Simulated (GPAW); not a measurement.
## A GW run on LiBr (Fm-3m) in GPAW, with inputs changed

Aim: change inputs of a GW run on LiBr (Fm-3m) and see what moves.

Program: GPAW 26.7.0. Level of theory: PBE and many-body steps on it, plane waves. Results are calculated unless marked as measured.

Report form: the programs' logs are mostly left out.

### 1. The structure

Symmetry: Fm-3m, No. 225, cubic system. Conventional cell: a = 5.501 Å, b = 5.501 Å, c = 5.501 Å, α = 90.00°, β = 90.00°, γ = 90.00°. Nearest to Li lie 6 Br at 2.75 Å. Nearest to Br lie 6 Li at 2.75 Å. Farther neighbours and most contacts between anions are not listed.

As a file:

```xyz
2
Lattice="0.0000 2.7507 2.7506 2.7506 0.0000 2.7506 2.7506 2.7507 0.0000" Properties=species:S:1:pos:R:3 pbc="T T T"
Li    0.0000    0.0000    0.0000
Br    2.7506    2.7507    2.7506
```

The cell and positions come from the Crystallography Open Database and are kept as given unless a step says otherwise.

### 2. Base

This step: GPAW 26.7.0; G0W0 on PBE, plane waves, PAW.

Now the one-shot GW correction: screening in the RPA, then the self-energy of the levels asked for.

File run.py:

```python
import json
import numpy as np
from gpaw.mpi import world
from gpaw.response.g0w0 import G0W0

gw = G0W0('full.gpw',
    filename='gw',
    kpts=[0],
    bands=(2, 6),
    ecut=75,
    nbands=61,
    integrate_gamma='WS',
    ppa=True)
gw.calculate()
res = {mode: {k: v for k, v in r.items() if k != 'sigma_eskwn'}
       for mode, r in gw.all_results.items()}

if world.rank == 0:
    with open('result.json', 'w') as f:
        json.dump(res, f, default=lambda x: x.tolist())
```

Started as:

```bash
> mpirun -n 4 gpaw python run.py
```

The job ended after 12 s (4 MPI ranks of Arm Neoverse V1, shared host; peak memory 0.91 GiB; 46 s of CPU time).

This step gave:

| Property | Result |
| --- | --- |
| G0W0 gap on the points computed | 6.959 eV |
| least direct G0W0 gap on the computed points | 6.959 eV |
| Z at the valence top | 0.8176 |
| Z at the conduction bottom | 0.8459 |
| starting gap on the mesh | 4.936 eV |
| k of the valence top | 0, 0, 0 |
| k of the conduction bottom | 0, 0, 0 |

The gap on the mesh goes from 4.94 eV to 6.96 eV, a correction of +2.02 eV.

### 3. Low response cutoff

run.py: that of step 2 with these lines changed.

```diff
@@ -9,4 +9,4 @@
     bands=(2, 6),
-    ecut=75,
-    nbands=61,
+    ecut=30,
+    nbands=94,
     integrate_gamma='WS',
```

Started as:

```bash
> mpirun -n 4 gpaw python run.py
```

The job ended after 15 s (4 MPI ranks; peak memory 0.96 GiB; 59 s of CPU time).

Numbers from this step:

```
G0W0 gap on the points computed              : 6.693 eV
least direct G0W0 gap on the computed points : 6.693 eV
Z at the valence top                         : 0.8279
Z at the conduction bottom                   : 0.8478
starting gap on the mesh                     : 4.936 eV
k of the valence top                         : 0, 0, 0
k of the conduction bottom                   : 0, 0, 0
```

### 4. Bands and relbands together

run.py: that of step 3 with these lines changed.

```diff
@@ -9,6 +9,7 @@
     bands=(2, 6),
-    ecut=30,
+    ecut=100,
     nbands=94,
     integrate_gamma='WS',
-    ppa=True)
+    ppa=True,
+    relbands=(-1, 1))
 gw.calculate()
```

Started as:

```bash
> mpirun -n 4 gpaw python run.py
```

The job ended after 13 s (4 MPI ranks; peak memory 0.55 GiB).

The run stopped with an error after 13 s.

The program's words: ValueError: Use bands or relbands!

The fault put into this input: bands and relbands together.

### 5. Side by side

Times are wall times on 4 MPI ranks of Arm Neoverse V1, shared host, good to a factor of about two.

```tsv
run	mesh	bands	screening cutoff (eV)	DFT gap (eV)	gap on the mesh (eV)	direct (eV)	time
base	4×4×4	61	75	4.936	6.959	6.959	12 s
low response cutoff	4×4×4	94	30	4.936	6.693	6.693	15 s
```

### 6. Summary of results

| Property | Result |
| --- | --- |
| base | 6.959 eV |
| low response cutoff | 6.693 eV |
| known limits | not at the basis limit; no spin-orbit coupling; coarse k mesh |

**Reading.** Low response cutoff: −0.266 eV against base (keys changed: ecut_chi and nbands; the shift is their joint effect). Bands and cutoff are finite, so the gap is not at the basis limit. The miss can reach some tenths of an eV and take either sign; the mesh is an error of its own. These stock PAW sets were not made for GW; the filled d or f shell of Br lies in the frozen core, which bears on start and correction. In the G0W0 runs levels were corrected at 1 k point alone, so a gap called «on the mesh» is the least over those, and an edge elsewhere would be missed. The 4×4×4 mesh is coarse for this cell, which bears on the long-range parts of exchange and screening. The many-body steps are scalar-relativistic: spin-orbit coupling is not in them.

[Paths, hosts, dates, memory and timing lines, banners, echoed tables and standing remarks are left out of the program output.]

[Logs are printed without paths, hosts, clocks, repeated set-up lines and the standing remarks that a program may print on its own settings, such as how far it seeks lower states.]

[Runs of the session that timed out or met a known fault of the program may be left out.]

[Hosts, paths, dates, database ids (printed as entryN), source tags and the programs' standing remarks are cut or masked in the printed files.]
